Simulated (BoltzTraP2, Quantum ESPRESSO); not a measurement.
# Carriers in GaN, part 2 of 4

Aim: where do the bands of GaN have their extrema, how heavy are electrons and holes, and what Seebeck coefficient follows?

Quantum ESPRESSO 7.5; DFT PBEsol, scalar-relativistic, plane waves, PseudoDojo norm-conserving pseudopotentials.

So far, gap on the ground-state mesh (eV): step 2 (a first look on a coarse mesh) 1.70.

## (3) Ground state

The self-consistent density of the unstrained cell, on which its band runs build.

scf.in reads:

```
&CONTROL
  calculation = 'scf'
  prefix      = 'x'
  outdir      = './tmp'
  pseudo_dir  = './pseudo'
  tprnfor     = .true.
  tstress     = .true.
/
&SYSTEM
  ibrav       = 0
  nat         = 2
  ntyp        = 2
  ecutwfc     = 84.0
  occupations = 'fixed'
  nbnd        = 11
/
&ELECTRONS
  conv_thr         = 1.0d-12
  mixing_beta      = 0.7
  electron_maxstep = 100
/
ATOMIC_SPECIES
 Ga     69.7230  Ga.upf
 N      14.0070  N.upf
CELL_PARAMETERS angstrom
     0.000000000    2.253501000    2.253501000
     2.253501000    0.000000000    2.253501000
     2.253501000    2.253501000    0.000000000
ATOMIC_POSITIONS crystal
 Ga     0.000000000   0.000000000   0.000000000
 N      0.250000000   0.250000000   0.250000000
K_POINTS automatic
 10 10 10 0 0 0
```

The run is started by

```console
OMP_NUM_THREADS=1 mpirun -n 8 pw.x -nk 8 -in scf.in > scf.out
```

The log of the run:

```text
[banner, memory and clock lines left out]
Program PWSCF v.7.5

     Message from routine setup:
     using ibrav=0 with symmetry is DISCOURAGED, use correct ibrav instead

     G-vector sticks info

     bravais-lattice index     =            0
     lattice parameter (alat)  =       6.0224  a.u.
     unit-cell volume          =     154.4542 (a.u.)^3
     number of atoms/cell      =            2
     number of atomic types    =            2
     number of electrons       =        18.00
     number of Kohn-Sham states=           11
     kinetic-energy cutoff     =      84.0000  Ry
     charge density cutoff     =     336.0000  Ry
     scf convergence threshold =      1.0E-12
     mixing beta               =       0.7000
     number of iterations used =            8  plain     mixing
     Exchange-correlation= PBESOL
                           (   1   4  10   8   0   0   0)

     celldm(1)=   6.022428  celldm(2)=   0.000000  celldm(3)=   0.000000
     celldm(4)=   0.000000  celldm(5)=   0.000000  celldm(6)=   0.000000

     crystal axes: (cart. coord. in units of alat)
               a(1) = (   0.000000   0.707107   0.707107 )
               a(2) = (   0.707107   0.000000   0.707107 )
               a(3) = (   0.707107   0.707107   0.000000 )

     reciprocal axes: (cart. coord. in units 2 pi/alat)
               b(1) = ( -0.707107  0.707107  0.707107 )
               b(2) = (  0.707107 -0.707107  0.707107 )
               b(3) = (  0.707107  0.707107 -0.707107 )

     PseudoPot. # 1 for Ga read from file:
     ./pseudo/Ga.upf
     Pseudo is Norm-conserving + core correction, Zval = 13.0
     Using radial grid of 1902 points,  6 beta functions with:
                l(1) =   0
                l(2) =   0
                l(3) =   1
                l(4) =   1
                l(5) =   2
                l(6) =   2

     PseudoPot. # 2 for N  read from file:
     ./pseudo/N.upf
     Pseudo is Norm-conserving + core correction, Zval =  5.0
     Using radial grid of 1058 points,  4 beta functions with:
                l(1) =   0
                l(2) =   0
                l(3) =   1
                l(4) =   1

     atomic species   valence    mass     pseudopotential
     Ga               13.00    69.72300     Ga( 1.00)
     N                 5.00    14.00700     N ( 1.00)

     24 Sym. Ops. (no inversion) found

   Cartesian axes

     site n.     atom                  positions (alat units)
         1        Ga     tau(   1) = (   0.0000000   0.0000000   0.0000000  )
         2        N      tau(   2) = (   0.3535534   0.3535534   0.3535534  )

     number of k points=    47
                       cart. coord. in units 2pi/alat
        k(    1) = (   0.0000000   0.0000000   0.0000000), wk =   0.0020000
        k(    2) = (   0.0707107   0.0707107  -0.0707107), wk =   0.0160000
        k(    3) = (   0.1414214   0.1414214  -0.1414214), wk =   0.0160000
        k(    4) = (   0.2121320   0.2121320  -0.2121320), wk =   0.0160000
        k(    5) = (   0.2828427   0.2828427  -0.2828427), wk =   0.0160000
        k(    6) = (  -0.3535534  -0.3535534   0.3535534), wk =   0.0080000
        k(    7) = (   0.1414214  -0.0000000   0.0000000), wk =   0.0120000
        k(    8) = (   0.2121320   0.0707107  -0.0707107), wk =   0.0480000
        k(    9) = (   0.2828427   0.1414214  -0.1414214), wk =   0.0480000
        k(   10) = (   0.3535534   0.2121320  -0.2121320), wk =   0.0480000
        k(   11) = (  -0.2828427  -0.4242641   0.4242641), wk =   0.0480000
        k(   12) = (  -0.2121320  -0.3535534   0.3535534), wk =   0.0480000
        k(   13) = (  -0.1414214  -0.2828427   0.2828427), wk =   0.0480000
        k(   14) = (  -0.0707107  -0.2121320   0.2121320), wk =   0.0480000
        k(   15) = (   0.0000000  -0.1414214   0.1414214), wk =   0.0240000
        k(   16) = (   0.2828427  -0.0000000   0.0000000), wk =   0.0120000
[...]
k(   40) = (   0.0000000  -0.2828427   0.4242641), wk =   0.0480000
        k(   41) = (  -0.1414214  -0.5656854   0.7071068), wk =   0.0480000
        k(   42) = (  -0.0707107  -0.4949747   0.6363961), wk =   0.0960000
        k(   43) = (  -0.0000000  -0.4242641   0.5656854), wk =   0.0480000
        k(   44) = (  -0.7071068   0.1414214   0.0000000), wk =   0.0240000
        k(   45) = (  -0.1414214  -0.4242641   0.7071068), wk =   0.0480000
        k(   46) = (  -0.0707107  -0.3535534   0.6363961), wk =   0.0480000
        k(   47) = (  -0.7071068   0.2828427   0.0000000), wk =   0.0240000

     Dense  grid:    16145 G-vectors     FFT dimensions: (  36,  36,  36)

     Initial potential from superposition of free atoms

     starting charge      17.9975, renormalised to      18.0000
     Starting wfcs are   13 randomized atomic wfcs

     per-process dynamical memory:    17.3 Mb

     Self-consistent Calculation

     iteration #  1     ecut=    84.00 Ry     beta= 0.70
     Davidson diagonalization with overlap
     ethr =  1.00E-02,  avg # of iterations =  3.0

     total energy              =    -173.23594970 Ry
     estimated scf accuracy    <       0.48260557 Ry

     iteration #  2     ecut=    84.00 Ry     beta= 0.70
     Davidson diagonalization with overlap
     ethr =  2.68E-03,  avg # of iterations =  2.6

     total energy              =    -173.38070687 Ry
     estimated scf accuracy    <       0.45970347 Ry

     iteration #  3     ecut=    84.00 Ry     beta= 0.70
     Davidson diagonalization with overlap
     ethr =  2.55E-03,  avg # of iterations =  2.0

     negative rho (up, down):  5.314E-07 0.000E+00

     total energy              =    -173.45791134 Ry
     estimated scf accuracy    <       0.00350570 Ry

     iteration #  4     ecut=    84.00 Ry     beta= 0.70
     Davidson diagonalization with overlap
     ethr =  1.95E-05,  avg # of iterations =  5.3

     total energy              =    -173.46020075 Ry
     estimated scf accuracy    <       0.00605565 Ry

     iteration #  5     ecut=    84.00 Ry     beta= 0.70
     Davidson diagonalization with overlap
     ethr =  1.95E-05,  avg # of iterations =  2.0

     total energy              =    -173.46059118 Ry
     estimated scf accuracy    <       0.00050040 Ry

     iteration #  6     ecut=    84.00 Ry     beta= 0.70
     Davidson diagonalization with overlap
     ethr =  2.78E-06,  avg # of iterations =  2.1

     total energy              =    -173.46065447 Ry
     estimated scf accuracy    <       0.00003425 Ry

     iteration #  7     ecut=    84.00 Ry     beta= 0.70
     Davidson diagonalization with overlap
     ethr =  1.90E-07,  avg # of iterations =  2.9

     total energy              =    -173.46065907 Ry
[...]
estimated scf accuracy    <       0.00000001 Ry

     iteration # 12     ecut=    84.00 Ry     beta= 0.70
     Davidson diagonalization with overlap
     ethr =  1.30E-11,  avg # of iterations =  3.0

     total energy              =    -173.46066011 Ry
     estimated scf accuracy    <          3.3E-11 Ry

     iteration # 13     ecut=    84.00 Ry     beta= 0.70
     Davidson diagonalization with overlap
     ethr =  1.82E-13,  avg # of iterations =  2.9

     total energy              =    -173.46066011 Ry
     estimated scf accuracy    <          3.9E-11 Ry

     iteration # 14     ecut=    84.00 Ry     beta= 0.70
     Davidson diagonalization with overlap
     ethr =  1.82E-13,  avg # of iterations =  2.0

     End of self-consistent calculation

          k = 0.0000 0.0000 0.0000 (  1989 PWs)   bands (ev):

    -5.4497  -3.0922  -3.0922  -3.0922  -2.7794  -2.7794  10.4555  10.4555
    10.4555  12.1606  20.7018

          k = 0.0707 0.0707-0.0707 (  2004 PWs)   bands (ev):

    -5.3395  -3.0787  -3.0787  -3.0520  -2.7807  -2.7807   9.3497  10.3480
    10.3480  13.0187  20.1943

          k = 0.1414 0.1414-0.1414 (  2012 PWs)   bands (ev):

    -5.0650  -3.0476  -3.0476  -2.8825  -2.7795  -2.7795   7.5299  10.0838
    10.0838  14.0897  19.4070

          k = 0.2121 0.2121-0.2121 (  2012 PWs)   bands (ev):

    -4.7817  -3.0202  -3.0202  -2.7657  -2.7657  -2.4676   5.6456   9.7856
     9.7856  14.7583  19.0361

          k = 0.2828 0.2828-0.2828 (  2012 PWs)   bands (ev):

    -4.6201  -3.0086  -3.0086  -2.7431  -2.7431  -1.8341   4.0554   9.5626
     9.5626  15.0009  19.0438

          k =-0.3536-0.3536 0.3536 (  2006 PWs)   bands (ev):

    -4.5750  -3.0066  -3.0066  -2.7319  -2.7319  -1.4607   3.3577   9.4811
     9.4811  15.0423  19.0936

          k = 0.1414-0.0000 0.0000 (  2017 PWs)   bands (ev):

    -5.3033  -3.0666  -3.0666  -3.0545  -2.7894  -2.7722   9.3560  10.1364
    10.1364  13.2900  19.8566

          k = 0.2121 0.0707-0.0707 (  2001 PWs)   bands (ev):

    -5.0852  -3.0462  -3.0342  -2.9405  -2.7849  -2.7649   8.0221   9.7981
     9.9123  14.2046  19.1725

          k = 0.2828 0.1414-0.1414 (  2001 PWs)   bands (ev):

    -4.8103  -3.0216  -3.0026  -2.8245  -2.7522  -2.5531   6.2733   9.4788
     9.5774  15.0175  18.7887

          k = 0.3536 0.2121-0.2121 (  1997 PWs)   bands (ev):

    -4.6241  -3.0080  -2.9875  -2.7902  -2.7354  -1.9653   4.6175   9.1969
     9.2897  15.4610  18.6130

          k =-0.2828-0.4243 0.4243 (  2006 PWs)   bands (ev):

    -4.5535  -3.0050  -2.9856  -2.7593  -2.7310  -1.4324   3.5813   8.9043
     9.2841  15.6232  18.4882

          k =-0.2121-0.3536 0.3536 (  2006 PWs)   bands (ev):

    -4.5672  -3.0040  -2.9891  -2.7495  -2.7488  -1.5604   3.8149   8.7868
     9.4596  15.6365  18.5488

          k =-0.1414-0.2828 0.2828 (  2004 PWs)   bands (ev):

    -4.6741  -3.0070  -3.0011  -2.7789  -2.7630  -2.1742   5.1316   8.8893
     9.7628  15.4305  18.7866

          k =-0.0707-0.2121 0.2121 (  2003 PWs)   bands (ev):

    -4.9007  -3.0291  -3.0232  -2.8057  -2.7947  -2.6691   6.8378   9.2233
    10.0955  14.8123  19.1218

          k = 0.0000-0.1414 0.1414 (  2015 PWs)   bands (ev):

    -5.1747  -3.0627  -3.0522  -2.9749  -2.7912  -2.7687   8.4045   9.7824
    10.3287  13.8361  19.6539

          k = 0.2828-0.0000 0.0000 (  2001 PWs)   bands (ev):

    -4.9476  -2.9967  -2.9967  -2.9405  -2.7532  -2.7455   7.7906   9.3796
     9.3796  14.6702  18.3589

          k = 0.3536 0.0707-0.0707 (  2011 PWs)   bands (ev):

[...]
k = 0.4243 0.1414-0.1414 (  2009 PWs)   bands (ev):

[...]
k =-0.2121-0.4950 0.4950 (  2008 PWs)   bands (ev):

[...]
k =-0.1414-0.4243 0.4243 (  1993 PWs)   bands (ev):

[...]
k =-0.0707-0.3536 0.3536 (  2004 PWs)   bands (ev):

[...]
k = 0.0000-0.2828 0.2828 (  2013 PWs)   bands (ev):

[...]
k = 0.4243 0.0000-0.0000 (  2008 PWs)   bands (ev):

[...]
k = 0.4950 0.0707-0.0707 (  2013 PWs)   bands (ev):

[...]
k =-0.1414-0.5657 0.5657 (  2018 PWs)   bands (ev):

[...]
k =-0.0707-0.4950 0.4950 (  2015 PWs)   bands (ev):

[...]
k =-0.0000-0.4243 0.4243 (  2011 PWs)   bands (ev):

[...]
k = 0.5657-0.0000 0.0000 (  2020 PWs)   bands (ev):

[...]
k =-0.0707-0.6364 0.6364 (  2018 PWs)   bands (ev):

[...]
k = 0.0000-0.5657 0.5657 (  2018 PWs)   bands (ev):

[...]
k =-0.7071 0.0000 0.0000 (  2044 PWs)   bands (ev):

[...]
k = 0.2828 0.1414 0.0000 (  2001 PWs)   bands (ev):

[...]
k = 0.3536 0.2121-0.0707 (  2005 PWs)   bands (ev):

[...]
k =-0.2828-0.4243 0.5657 (  2011 PWs)   bands (ev):

[...]
k =-0.2121-0.3536 0.4950 (  2010 PWs)   bands (ev):

[...]
k = 0.4243 0.1414-0.0000 (  2010 PWs)   bands (ev):

[...]
k =-0.2121-0.4950 0.6364 (  2013 PWs)   bands (ev):

[...]
k =-0.1414-0.4243 0.5657 (  2005 PWs)   bands (ev):

[...]
k =-0.0707-0.3536 0.4950 (  2002 PWs)   bands (ev):

[...]
k = 0.0000-0.2828 0.4243 (  2009 PWs)   bands (ev):

    -4.5343  -2.9833  -2.9399  -2.8236  -2.7593  -1.6754   5.1179   7.2023
     9.0587  16.8403  17.8736

          k =-0.1414-0.5657 0.7071 (  2016 PWs)   bands (ev):

    -4.4522  -2.9760  -2.8729  -2.8184  -2.7195  -1.3234   4.8585   7.5170
     7.8274  14.8704  17.6825

          k =-0.0707-0.4950 0.6364 (  2011 PWs)   bands (ev):

    -4.4257  -2.9722  -2.8813  -2.8023  -2.7341  -0.9147   4.5798   6.6794
     7.7355  15.4614  18.1883

          k =-0.0000-0.4243 0.5657 (  2007 PWs)   bands (ev):

    -4.4303  -2.9738  -2.8879  -2.8020  -2.7584  -0.8484   4.6099   6.1454
     8.0665  16.2191  18.3762

          k =-0.7071 0.1414 0.0000 (  2014 PWs)   bands (ev):

    -4.4169  -2.9931  -2.8393  -2.7896  -2.7178  -0.9088   4.4068   7.3614
     7.3943  14.5419  17.6057

          k =-0.1414-0.4243 0.7071 (  1994 PWs)   bands (ev):

    -4.4423  -2.9569  -2.9220  -2.7996  -2.7516  -1.0340   4.7120   6.6883
     7.8102  16.4818  18.3495

          k =-0.0707-0.3536 0.6364 (  2002 PWs)   bands (ev):

    -4.4252  -2.9608  -2.9124  -2.7836  -2.7634  -0.8136   4.6211   6.4364
     7.5081  16.6880  18.4858

          k =-0.7071 0.2828 0.0000 (  2002 PWs)   bands (ev):

    -4.4145  -2.9565  -2.9092  -2.7799  -2.7520  -0.7492   4.6666   6.8221
     6.8523  16.1960  18.6222

     highest occupied, lowest unoccupied level (ev):    10.4555   12.1606

!    total energy              =    -173.46066011 Ry
     estimated scf accuracy    <          3.5E-13 Ry

     The total energy is the sum of the following terms:
     one-electron contribution =     -52.75724978 Ry
     hartree contribution      =      43.55906458 Ry
     xc contribution           =     -47.58817812 Ry
     ewald contribution        =    -116.67429679 Ry

     convergence has been achieved in  14 iterations

     Forces acting on atoms (cartesian axes, Ry/au):

     atom    1 type  1   force =     0.00000000    0.00000000    0.00000000
     atom    2 type  2   force =     0.00000000   -0.00000000   -0.00000000

     Total force =     0.000000     Total SCF correction =     0.000000

     Computing stress (Cartesian axis) and pressure

          total   stress  (Ry/bohr**3)                   (kbar)     P=       -9.31
  -0.00006328  -0.00000000  -0.00000000           -9.31       -0.00       -0.00
  -0.00000000  -0.00006328  -0.00000000           -0.00       -9.31       -0.00
  -0.00000000   0.00000000  -0.00006328           -0.00        0.00       -9.31

     XML data file, charge density, pseudopotentials, collected wavefunctions
```

Elapsed: 9 s, on 8 MPI ranks of AMD EPYC 7R43, shared host; peak memory 0.08 GiB; 68 s of CPU time.

Numbers from this step:

- free energy: -2360.0525 eV
- energy per atom: -1180.0263 eV
- pressure: -0.931 GPa

At this level the gap is 1.71 eV on the k-mesh of the self-consistent run, which can miss the band edges.

[end of part 2 of 4]

[Launcher and loader lines and one remark on files are left out of these logs.]

[Logs are printed without paths, hosts, clocks, repeated set-up lines and the standing remarks that a program may print on its own settings, such as how far it seeks lower states.]

[Hosts, paths, dates, database ids (printed as entryN), source tags and the programs' standing remarks are cut or masked in the printed files.]
